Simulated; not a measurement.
# The substitutional impurity W_Ga in GaN (F-43m) at charge +2, part 2 of 2

Aim: the structure, spin and electronic states of W_Ga in GaN (F-43m) with charge +2. The model is a cell of 54 host atoms with 1 Ga taken out and 1 W put in.

Plane-wave PAW DFT, r2SCAN; relaxation and single points of a defect supercell at fixed charge in a uniform background.

So far: The starting structure; Geometry, r2SCAN.

## 3. Levels and charges at this geometry

Level of this step: plane-wave PAW DFT, r2SCAN; single point of a charged defect supercell on the structure relaxed with r2SCAN; PAW set soft_1.

This run also reports how far each state near the gap is spread, and the spin density at the nuclei.

File qp2_M1.point/input.yaml:

```yaml
crystal:
  checkpoint: "../qp2_M1.relax.run"
  host: checkpoint
total_charge: 2
basis:
  ecutwfc: 500
  xc_grid: 2
hamiltonian:
  xc: r2scan
  pseudopotentials: { kind: paw, paw: { folder: soft_1 } }
kpoints:
  mp_grid: { grid: [2, 2, 2], shift: [0.5, 0.5, 0.5] }
magnetization:
  spin_polarized: true
  initial_magnetization: 1
  spin_locking: { lock_magnetization: hard }
scf:
  occupations: { method: fermi_dirac, width: 0.01 }
  max_iter: 100
output:
  forces: true
  eigenvalues: true
  charged_corrections:
    epsilon: 6.0
    static_epsilon: 10.56
    defect_position: [0.333333, 0.666667, 0.666667]
  eigenstates: { localisation: true }
  populations: true
  efg: {}
checkpoint:
  read: "../qp2_M1.relax.run"
  write: "../qp2_M1.point.run"
  compress: false
  write_wavefunctions: false
  write_every: 100000
```

The run is started by

```
$ dft run input.yaml --threads 4 --pin off --max-ram 15073MiB --backend cpu --events-out ev --progress --plain --runs-dir out
```

Numbers of over 12 decimals in the logs are rounded to 6 here.

Log:

```text
[...]
crystal.checkpoint: the structure is that of <dir>, a `relax` run, at its step 13: its result, under r2scan at a charge of 2 e; 54 atoms read, 1 with a starting moment; crystal.structure_sha256 for this input is
W: output.efg is read without spin–orbit coupling, which moves field gradients at and beside such atoms by some per cent and up to a factor of two; PAW files take it under magnetization.noncollinear and magnetization.spin_orbit
[...]
Crystal: 54 atoms, lattice volume = 614.353 Å³
Basis set: ecut = 500 eV, 15593 PW (Γ), exchange–correlation on 144×144×144 points (8 copies of the dense FFT grid, shifted against one another)
Bands: 297, of which v1, the nominal top of the filled ones, is band 243 counted from 1 (242 counted from 0)
Symmetry: 1 space group operations
[...]
k-points: 4 of 8 (time reversal used)
[...]
Stability of the state it starts from, as read at its close in the collinear treatment: not read, because the mixer in use, unlike msr1, does not test its closes by its own steps (another_mixer); its run was given moments
Starting moments: Σ|m| = 1 μB on 1 of 54 sites; this step starts from the density that it was given
[...]
SCF iter   2: F=-119390.299138 eV  HF=-119390.299138 eV  |F-HF|=4.25e-9  |Δ(HF+E_count)|=   4.73e-9  Δρ=5.81e-7 (↑5.81e-7 ↓4.40e-7)  dr2=3.58e-9  dr2_τ=2.86e-11  dr2_m=1.00e-10  M=1.000 μB ∫|m|=1.129 μB  ethr=1.00e-12  ⟨swp⟩=2.0  Hψ=4348  notcnv=0
SCF 1 converged in 2 iterations: F = -119390.299138 eV  dr2 = 3.58e-9
[...]
this state was not tested for a lower state beside it, because the mixer in use, unlike msr1, does not test its closes by its own steps (another_mixer; see scf.mixing.algorithm and scf.lower_state_search)
SCF converged after 2 iterations
Magnetization: 1.0000 μB (243.0000 up, 242.0000 down)
Absolute magnetization: 1.1287 μB (∫|ρ↑−ρ↓|, with the PAW one-centre terms)
[...]
Per-site moments (μB) at R_I (Å): [(-3.6657936671544087e-6, 0.800746), (-4.277939555992179e-5, 0.798109), (-1.037599495345239e-5, 0.800500), [... 51 left out ...]
Free energy (F): -119390.299138 eV
[...]
Internal energy: -119390.299138 eV  (E = F + TS)
E sigma→0 (E₀):  -119390.299138 eV
Fermi energy:    11.704848 (↑ 11.704848, ↓ 10.946006) eV
[...]
--- Forces (eV/Å), atoms counted from 1 ---
  atom   1  Ga    -0.00036793     0.00008037    -0.00090882
  atom   2  N     -0.00349337     0.00071014     0.00003766
  [... 15 atoms left out ...]
  atom  18  N      0.00322297    -0.00640468    -0.00504916
  [... 10 atoms left out ...]
  atom  29  Ga     0.00012360    -0.00153598    -0.00569138
  atom  30  N      0.00176752     0.00435711    -0.01090915
  atom  31  Ga    -0.00718493     0.00008686     0.00106587
  [... 1 atom left out ...]
  atom  33  Ga     0.00517390     0.00035008    -0.00097294
  atom  34  N     -0.00361488    -0.00122822     0.00446684
  atom  35  W     -0.00218034    -0.00013502    -0.00375355
  atom  36  N      0.00275650     0.00800841     0.00973560
  [... 10 atoms left out ...]
  atom  47  Ga     0.00404003     0.00443730    -0.00177443
  [... 3 atoms left out ...]
  atom  51  Ga    -0.00233624     0.00219160     0.00468191
  [... 3 atoms left out ...]
  max |Σ_I F_I| component: 3.62e-3 eV/Å
--- PAW observables at the nuclei: V_zz in 10²¹ V/m², potentials from the cell's mean, atoms counted from 1 ---
  [... 34 lines on atoms farther from the defect left out ...]
  atom  18  N  V_zz =    +1.270977   η = 0.7958   by run symmetry: allowed
            electrostatic potential = -517.569541 V   contact ρ = 1413.290437 e/Å³   contact ρ_s (e/Å³): all electrons -0.015920, valence -0.008240
  [... 20 lines on atoms farther from the defect left out ...]
  atom  29  Ga V_zz =    +7.191879   η = 0.0278   by run symmetry: allowed
[...]
atom  30  N  V_zz =    +1.284060   η = 0.7610   by run symmetry: allowed
[...]
atom  31  Ga V_zz =    +7.287034   η = 0.0273   by run symmetry: allowed
[...]
atom  33  Ga V_zz =    +7.214499   η = 0.0229   by run symmetry: allowed
[...]
atom  34  N  V_zz =    +1.284484   η = 0.7639   by run symmetry: allowed
[...]
atom  35  W  V_zz =   -19.912708   η = 0.0084   by run symmetry: allowed
[...]
atom  36  N  V_zz =    +1.280462   η = 0.7588   by run symmetry: allowed
[...]
atom  47  Ga V_zz =    +7.207156   η = 0.0271   by run symmetry: allowed
[...]
atom  51  Ga V_zz =    +7.189140   η = 0.0236   by run symmetry: allowed
[...]
--- Charged-cell corrections in eV (Makov–Payne, q = +2.000 e, ε = 6.000 of the electrons, 10.560 with the ions) ---
[...]
E_corr1          = +1.630788  (monopole, q²α_M/2εL)
  F Makov-Payne    = n/a  (the rows are of the electrons' constant alone; dft place-levels tells what screens the charge)
[...]
--- Band table (eV; the first three rows and the last of 8) ---
[...]
[... further k-points left out ...]
--- Löwdin populations: 54 sites ---
  site symbol       q [e]    m [muB]
     0     Ga     12.1351    -0.0001
     1      N      5.7887    -0.0000
  [... 15 atoms left out ...]
    17      N      5.6999     0.0041
  [... 10 atoms left out ...]
    28     Ga     12.1507     0.0066
    29      N      5.7006     0.0050
    30     Ga     12.1511     0.0065
  [... 1 atom left out ...]
    32     Ga     12.1507     0.0066
    33      N      5.7007     0.0050
    34      W     12.5201     0.8063
    35      N      5.7003     0.0042
  [... 10 atoms left out ...]
    46     Ga     12.1517     0.0071
  [... 3 atoms left out ...]
    50     Ga     12.1518     0.0072
  [... 3 atoms left out ...]
  spilling = 0.001682 (of n_electrons = 485.000000)
```

The job ended after 1.8 min (4 threads of Arm Neoverse V2, shared host; peak memory 4.9 GiB; 6.9 min of CPU time).

From eigenstates.tsv, first k-point; energies on the run's zero. The participation number counts the atoms that a state is spread over, of 54; bands count from 0.

| spin | band | energy (eV) | occupation | participation | largest share on | share |
| --- | --- | --- | --- | --- | --- | --- |
| down | 236 | 8.942 | 1.00 | 28.8 | N22 | 0.05 |
| down | 237 | 8.972 | 1.00 | 27.0 | N38 | 0.08 |
| down | 238 | 9.127 | 1.00 | 32.3 | N38 | 0.06 |
| down | 239 | 9.133 | 1.00 | 33.0 | N38 | 0.05 |
| down | 240 | 9.601 | 1.00 | 27.5 | N40 | 0.06 |
| down | 241 | 9.604 | 1.00 | 27.9 | N2 | 0.06 |
| down | 242 | 12.283 | 0.00 | 3.6 | W35 | 0.51 |
| down | 243 | 12.520 | 0.00 | 52.7 | W35 | 0.03 |
| down | 244 | 12.832 | 0.00 | 3.5 | W35 | 0.52 |
| down | 245 | 13.507 | 0.00 | 8.4 | W35 | 0.31 |
| down | 246 | 13.676 | 0.00 | 7.5 | W35 | 0.33 |
| up | 237 | 8.969 | 1.00 | 26.8 | N38 | 0.08 |
| up | 238 | 9.122 | 1.00 | 32.7 | N38 | 0.05 |
| up | 239 | 9.123 | 1.00 | 32.3 | N38 | 0.06 |
| up | 240 | 9.598 | 1.00 | 27.7 | N2 | 0.06 |
| up | 241 | 9.599 | 1.00 | 27.4 | N44 | 0.06 |
| up | 242 | 11.414 | 1.00 | 3.6 | W35 | 0.50 |
| up | 243 | 11.873 | 0.00 | 3.6 | W35 | 0.51 |
| up | 244 | 12.495 | 0.00 | 52.2 | W35 | 0.04 |
| up | 245 | 13.399 | 0.00 | 8.0 | W35 | 0.31 |
| up | 246 | 13.582 | 0.00 | 7.1 | W35 | 0.34 |
| up | 247 | 13.613 | 0.00 | 7.2 | W35 | 0.33 |

Under r2SCAN at the first k-point of a 2×2×2 shifted mesh, the highest filled state is spin up, spread over 4 of 54 atoms, and the lowest empty one, 0.46 eV above it, is spin up, spread over 4 of 54 atoms.

Löwdin populations of the atoms near the centre, and their excess over far atoms of the same element, which can also hold differences between inequivalent host sites (the log counts sites from 0):

| atom | distance from the centre (Å) | electrons | excess |
| --- | --- | --- | --- |
| W35 | 0.01 | 12.520 | - |
| N30 | 1.92 | 5.701 | -0.085 |
| N36 | 1.92 | 5.700 | -0.085 |
| N34 | 1.93 | 5.701 | -0.085 |
| N18 | 1.93 | 5.700 | -0.086 |
| Ga47 | 3.22 | 12.152 | 0.016 |
| Ga51 | 3.23 | 12.152 | 0.016 |
| Ga29 | 3.23 | 12.151 | 0.015 |

The largest moments in the atoms' spheres: W35 0.37, N34 0.01, N30 0.01, N36 0.01, N18 0.01, Ga17 0.01 μB.

Contact couplings A = (2/3) μ0 ge μB gN μN ρs / (2S h), for each element's most abundant magnetic isotope:

| atom | isotope | distance from the centre (Å) | contact spin density (e/Å³) | A (MHz) |
| --- | --- | --- | --- | --- |
| Ga17 | 69Ga | 3.25 | 1.05 | 167.9 |
| Ga53 | 69Ga | 3.24 | 1.03 | 163.4 |
| Ga25 | 69Ga | 3.24 | 1.02 | 162.1 |
| Ga21 | 69Ga | 3.25 | 1.02 | 162.1 |
| W35 | 183W | 0.01 | -2.93 | -81.9 |
| Ga51 | 69Ga | 3.23 | 0.339 | 54.0 |
| Ga47 | 69Ga | 3.22 | 0.338 | 53.8 |
| Ga13 | 69Ga | 3.23 | 0.331 | 52.8 |
| Ga5 | 69Ga | 3.24 | 0.330 | 52.5 |
| Ga23 | 69Ga | 3.23 | 0.303 | 48.3 |

From the caveats of place-levels on the r2SCAN run of this state at a 2×2×2 shifted mesh, each cut to its opening words:

- charge +2 (1 μB): it parts from the run at its places by a charge that spreads by about 1.7 Å along one vector (1.3 Å or more is wide), by its potential at epsilon 6, taken for [...]
- charge +2 (1 μB): its alignment with the host at atomic sites is doubtful: the mean over the far sites moves by -0.1789 eV from their farther parts to their nearer, more than [...]
- charge +2 (1 μB): flagged: stability check not made

## 4. What came out

- charge: +2
- total moment: 1.00 μB, locked in the input
- energy gained in the first finished relaxation of this state as set up: 1.86 eV, from the randomly displaced start
- largest displacement from the ideal sites: 0.08 Å
- neighbours of W35: N 1.93, N 1.93, N 1.93, N 1.93, Ga 3.23, Ga 3.23, Ga 3.23, Ga 3.23, Ga 3.23, Ga 3.23, Ga 3.23, Ga 3.23, Ga 3.24, Ga 3.24 Å
- correction by place-levels, image charge and alignment (r2SCAN): 1.39 eV
- move of W35 off its site: 0.00 Å
- highest filled state at the first k-point: spin up, spread over 4 of 54 atoms
- lowest empty state at the first k-point: 0.46 eV above it, spin up, spread over 4 of 54 atoms
- largest contact hyperfine coupling: 168 MHz (69Ga, Ga17)

**Reading.** At charge +2 the cell relaxes by 1.86 eV from its start (a figure that depends in part on that start) in its first finished relaxation; after the last one (r2SCAN) atoms stand up to 0.08 Å from the ideal sites; at the first k-point the highest filled state is spread over 4 of 54 atoms and the lowest empty one lies 0.46 eV above it. place-levels (r2SCAN) holds charge +2 at 1 μB, and puts (+2/+1) at 1.40 eV above the valence top, with a gap of 2.17 eV. The energy fell by 1.861 eV from the randomly displaced start; against the sites as typed, Ga53 ends farthest off, by 0.08 Å, once the mean shift is taken out. Against a neutral run at the same places, place-levels reads the difference in charge as wide (1.66 Å where it is widest against the cell, wide from 1.35 Å); the carrier so read can be that of either run. Limits: r2SCAN makes the gap too small and tends to spread out bound carriers; spin–orbit coupling, which can matter with heavy atoms, is left out.

[Logs are printed without paths, hosts, clocks, repeated set-up lines and the standing remarks that a program may print on its own settings, such as how far it seeks lower states.]

[Hosts, paths, dates, database ids (printed as entryN), source tags and the programs' standing remarks are cut or masked in the printed files.]

[A defect's name tells the site on which it was built; relaxed atoms can leave that site.]

[For some hosts the program warned that the k-mesh of the response run may be too coarse for force constants and the static dielectric constant; such warnings are not shown here.]
